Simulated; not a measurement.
**ZnBr2 (model structure): what the settings do to the optical spectrum**

Settings are changed, step by step, from a base run on ZnBr2 (model structure). The structure is a model built here, which may or may not match a known phase.

Calculated with an electronic-structure code; DFT, PBE, plane-wave PAW, default files, scalar-relativistic, independent-particle optical response without local fields.

### 1. Starting point

The cell holds 3 atoms: 2 Br and 1 Zn. Its edges and angles: a = 4.068 Å, b = 4.068 Å, c = 29.665 Å, α = 90.0°, β = 90.0°, γ = 90.0°. All Cl replaced by Br in a single layer of ZnCl2. Vacuum lies along c. The height across the vacuum is the one that the program set for its solve, not the one typed.

### 2. Relaxation

Spectra hang on bond lengths, so the cell is first brought to its minimum.

This step: DFT, PBE, plane-wave PAW, default files, scalar-relativistic, relaxation.

The input, input.yaml:

```yaml
crystal:
  lattice:
    - [4.06773006, 0.0, 0.0]
    - [0.0, 4.06773006, 0.0]
    - [0.0, 0.0, 18.6675]
  atoms:
    - { symbol: Br, position: [0.5, 0.0, 0.57854864] }
    - { symbol: Br, position: [0.0, 0.5, 0.42145136] }
    - { symbol: Zn, position: [0.0, 0.0, 0.5] }
  periodic: [true, true, false]
kpoints:
  mp_grid: { grid: [7, 7, 1] }
scf:
  occupations: { method: fermi_dirac, width: 0.05 }
hamiltonian:
  xc: pbe
  pseudopotentials: { kind: paw }
output:
  forces: true
  stress: true
relax:
  f_tol: 0.02
  max_steps: 50
  cell: {}
```

On the command line:

```bash
> dft run input.yaml --threads 4 --pin off --max-ram 8192MiB --backend cpu --events-out ev --progress --plain --runs-dir out
```

Numbers of over 12 decimals in the logs are rounded to 6 here.

The log of the run:

```text
[...]
--- Relaxed structure (5 steps of the walk, 5 accepted, 1 SCFs on fresh bases) ---
  F+E_penalty+E_count = -8888.09469915 eV   max|allowed force component| = 2.921e-4 eV/Å   (the final SCF, on the basis selected at the relaxed cell)
  cell:  # Å, volume = 453.9074 Å³
    - [3.911648, 0, 0]
    - [0, 3.911648, 0.0]
    - [0, 0.0, 29.665227]
  atoms:
    - { symbol: Br, position: [0.5, 0, 0.364580] }
    - { symbol: Br, position: [0, 0.5, 0.264692] }
    - { symbol: Zn, position: [0, 0, 0.314636] }
[key lines of the parts left out:]
SCF converged after 7 iterations
Free energy (F): -8888.094699 eV
Fermi energy:    -5.231978 eV
P = ½ c Tr σ = -0.0006 N/m
```

Wall time 8.7 s (4 threads of Intel Xeon 6975P-C (Granite Rapids), shared host); peak memory 0.71 GiB; 31 s of CPU time.

With the open boundary the program solves in a cell lengthened to 29.7 Å along the normal; volumes below are of that cell.

The steps of the relaxation:

| step | energy less that of the first step (eV) | largest force component (eV/Å) | volume (Å³) |
| --- | --- | --- | --- |
| 1 | 0.0000 | 0.2797 | 490.85 |
| 2 | -0.0312 | 0.0126 | 480.80 |
| 3 | -0.0441 | 0.0812 | 467.99 |
| 4 | -0.0511 | 0.0275 | 453.55 |
| 5 | -0.0512 | 0.0003 | 453.91 |
| 6* | -0.0497 | 0.0003 | 453.91 |

Relaxation steps marked * repeat the geometry before them on a plane-wave basis chosen anew for their cell, so energy and pressure can jump there.

The run keeps the 8 symmetry operations that it works with, so distortions that break them were not tested.

| cell as run | before | after | change |
| --- | --- | --- | --- |
| a (Å) | 4.068 | 3.912 | -3.8 % |
| b (Å) | 4.068 | 3.912 | -3.8 % |

The atoms that moved most (Å, along periodic axes as changes of fractional coordinates times the final cell, across vacuum about the mean position):

| atom | dx | dy | dz | length |
| --- | --- | --- | --- | --- |
| Br1 | 0.000 | 0.000 | 0.015 | 0.015 |
| Br2 | 0.000 | 0.000 | -0.015 | 0.015 |

Final coordinates:

```xyz
3
Lattice="3.9116 0.0000 0.0000 0.0000 3.9116 0.0000 0.0000 0.0000 29.6652" Properties=species:S:1:pos:R:3
Br    1.9558    0.0000   10.8154
Br    0.0000    1.9558    7.8521
Zn    0.0000    0.0000    9.3338
```

The relaxation ends with a largest force component of 2.9e-4 eV/Å.

### 3. Spectrum

With the density converged, the vertical transitions are summed over the zone.

This step: DFT, PBE, plane-wave PAW, default files, scalar-relativistic, independent-particle optical response without local fields.

The input, input.yaml:

```yaml
crystal:
  lattice:
    - [3.9116482286, 0.0, 0.0]
    - [0.0, 3.9116482286, 0.0]
    - [0.0, 0.0, 17.96]
  atoms:
    - { symbol: Br, position: [0.5, 0.0, 0.5824948286] }
    - { symbol: Br, position: [0.0, 0.5, 0.4175051714] }
    - { symbol: Zn, position: [0.0, 0.0, 0.5] }
kpoints:
  mp_grid: { grid: [7, 7, 1] }
scf:
  occupations: { method: fixed }
hamiltonian:
  xc: pbe
  pseudopotentials: { kind: paw }
output:
  optics:
    e_range: [0, 20]
    de: 0.05
    sigma: 0.05
    nscf_kmesh: { grid: [12, 12, 1] }
    bands: { spectra_wanted_up_to: 20 }
```

The log of the run:

```text
[...]
Crystal: 3 atoms, lattice volume = 274.806 Å³
Basis set: ecut = 420 eV, 5437 PW (Γ)
Bands: 17, of which v1, the nominal top of the filled ones, is band 13 counted from 1 (12 counted from 0)
[...]
k-points: 10 of 49
[...]
SCF 1 converged in 10 iterations: F = -8888.094951 eV  dr2 = 1.14e-13
[...]
SCF converged after 10 iterations
Free energy (F): -8888.094951 eV
[...]
Fermi energy:    -4.081967 eV
[...]
(head of the table of spectra)
# eps_inf(xx yy zz) = 1.982056 1.982056 1.935059
# eps_inf_bands = all
# eps_inf_summed_bands(xx yy zz) = 1.969710 1.969710 1.922961
# eps_inf_completed(xx yy zz) = 1.982056 1.982056 1.935059
# k_sum = mesh_cells
# eps2_relative_error = 0.0006
# eps_inf_relative_error = 0.0042
# f_sum_n_eff(xx yy zz) = 16.671213 16.671213 16.737593 of n_electrons = 26.000000
# f_sum_n_eff_momentum_only(xx yy zz) = 16.051291 16.051291 16.078560
# n_bands = 89
# n_bands_set_by = photon_energy
# valid_up_to_ev = 27.102767
# evaluated_top_ev = 43.750000
# all_electron_strengths = true
# band_completion = completed
# lanczos_steps = 6
# wanted_up_to_ev = 20.000000
# change_inside_cells = 0.0003 (estimated)
```

Elapsed: 20 s, on 4 threads; peak memory 1.3 GiB.

This step gave:

```
static polarisability along x                         : 1.404 Å
onset (0.5 % absorbance, or the direct gap if higher) : 3.436 eV
strongest absorbance peak                             : 9.565 eV
peak absorbance                                       : 20.65 %
least direct gap on the mesh                          : 3.436 eV
bands summed                                          : 89
spectra valid up to                                   : 27.10 eV
program's estimate of the k-sum error in Im epsilon   : 0.06 %
electrons in the f-sum                                : 16.67
```

The absorbance of the free sheet, E ∥ x or y has structure finer than the step of the table below, so its rows give means over 1 eV, whole bins alone (the curve runs from 0 to 20 eV). Peaks (eV: height): 5.1: 13.6, 6.5: 9.20, 7.0: 10.2, 7.5: 13.7, 7.8: 12.1, 8.4: 14.2, 9.6: 20.5.

Table of absorbance of the free sheet, E ∥ x or y by photon energy; means over each step:

| photon energy (eV) | absorbance of the free sheet, E ∥ x or y (%) |
| --- | --- |
| 2 | 0 |
| 3 | 0.0862 |
| 4 | 1.39 |
| 5 | 5.58 |
| 6 | 4.68 |
| 7 | 8.27 |
| 8 | 9.45 |
| 9 | 10.9 |
| 10 | 13.2 |
| 11 | 6.61 |
| 12 | 7.36 |
| 13 | 4.99 |
| 14 | 3.83 |
| 15 | 3.76 |
| 16 | 3.38 |
| 17 | 3.44 |
| 18 | 3.32 |
| 19 | 2.88 |

### 4. Uniaxial strain, x +2.0 %

Deforming the cell changes overlaps and with them gaps and oscillator strengths.

Changes to input.yaml since step 3:

```diff
@@ -2,3 +2,3 @@
   lattice:
-    - [3.9116482286, 0.0, 0.0]
+    - [3.9898811932, 0.0, 0.0]
     - [0.0, 3.9116482286, 0.0]
```

The log of the run:

```text
[...]
Crystal: 3 atoms, lattice volume = 280.302 Å³
Basis set: ecut = 420 eV, 5529 PW (Γ)
Bands: 17, of which v1, the nominal top of the filled ones, is band 13 counted from 1 (12 counted from 0)
[...]
k-points: 16 of 49
[...]
SCF 1 converged in 10 iterations: F = -8888.087120 eV  dr2 = 2.16e-12
[...]
SCF converged after 10 iterations
Free energy (F): -8888.087120 eV
[...]
Fermi energy:    -4.091155 eV
[...]
(head of the table of spectra)
# eps_inf(xx yy zz) = 1.986381 1.968874 1.926917
# eps_inf_bands = all
# eps_inf_summed_bands(xx yy zz) = 1.974242 1.956716 1.914984
# eps_inf_completed(xx yy zz) = 1.986381 1.968874 1.926917
# k_sum = mesh_cells
# eps2_relative_error = 0.0004
# eps_inf_relative_error = 0.0042
# f_sum_n_eff(xx yy zz) = 16.653456 16.658007 16.716807 of n_electrons = 26.000000
# f_sum_n_eff_momentum_only(xx yy zz) = 16.040960 16.050012 16.066886
# n_bands = 90
# n_bands_set_by = photon_energy
# valid_up_to_ev = 27.030271
# evaluated_top_ev = 43.650000
# all_electron_strengths = true
# band_completion = completed
# lanczos_steps = 6
# wanted_up_to_ev = 20.000000
# change_inside_cells = 0.0003 (estimated)
```

The job ended after 35 s (4 threads; peak memory 1.6 GiB; 2.3 min of CPU time).

Read-outs, printed or worked out from the files:

| Property | Result |
| --- | --- |
| static polarisability along x | 1.410 Å |
| onset (0.5 % absorbance, or the direct gap if higher) | 3.418 eV |
| strongest absorbance peak | 9.346 eV |
| peak absorbance | 15.25 % |
| least direct gap on the mesh | 3.291 eV |
| bands summed | 90 |
| spectra valid up to | 27.03 eV |
| program's estimate of the k-sum error in Im epsilon | 0.04 % |
| electrons in the f-sum | 16.65 |

The atoms keep their fractional positions in the strained cell; they aren't relaxed.

The static polarisability goes from 1.40 to 1.41 Å, the least direct gap goes from 3.44 to 3.29 eV, the onset goes from 3.44 to 3.42 eV and the strongest peak goes from 9.56 to 9.35 eV, at 1.7 times the base run's time.

### 5. What came out

```yaml
static_polarisability_along_x: 1.40 Å
onset_0p5_absorbance_or_the_direct_gap_if_higher: 3.44 eV
strongest_absorbance_peak: 9.56 eV
peak_absorbance: 20.7 %
```

In words: The static polarisability changes by under 1 % in “uniaxial strain, x +2.0 %”. In the base run the highest peak of the absorbance is 20.7 % of normally incident light, at 9.56 eV (E ∥ x, up to 20 eV). Excitons and phonon-assisted transitions are missing, and so are local fields; PBE gaps are as a rule too small, which pulls the onset down and the polarisability up. In the base run ε includes the program's bounded estimate of what the bands above those summed add. In the base run the cell is 18.0 Å high, and the in-plane polarisability is (ε − 1) times that height over 4π; a run in another cell uses its own height.

[Logs are printed without paths, hosts, clocks, repeated set-up lines and the standing remarks that a program may print on its own settings, such as how far it seeks lower states.]

[Hosts, paths, dates, database ids (printed as entryN), source tags and the programs' standing remarks are cut or masked in the printed files.]
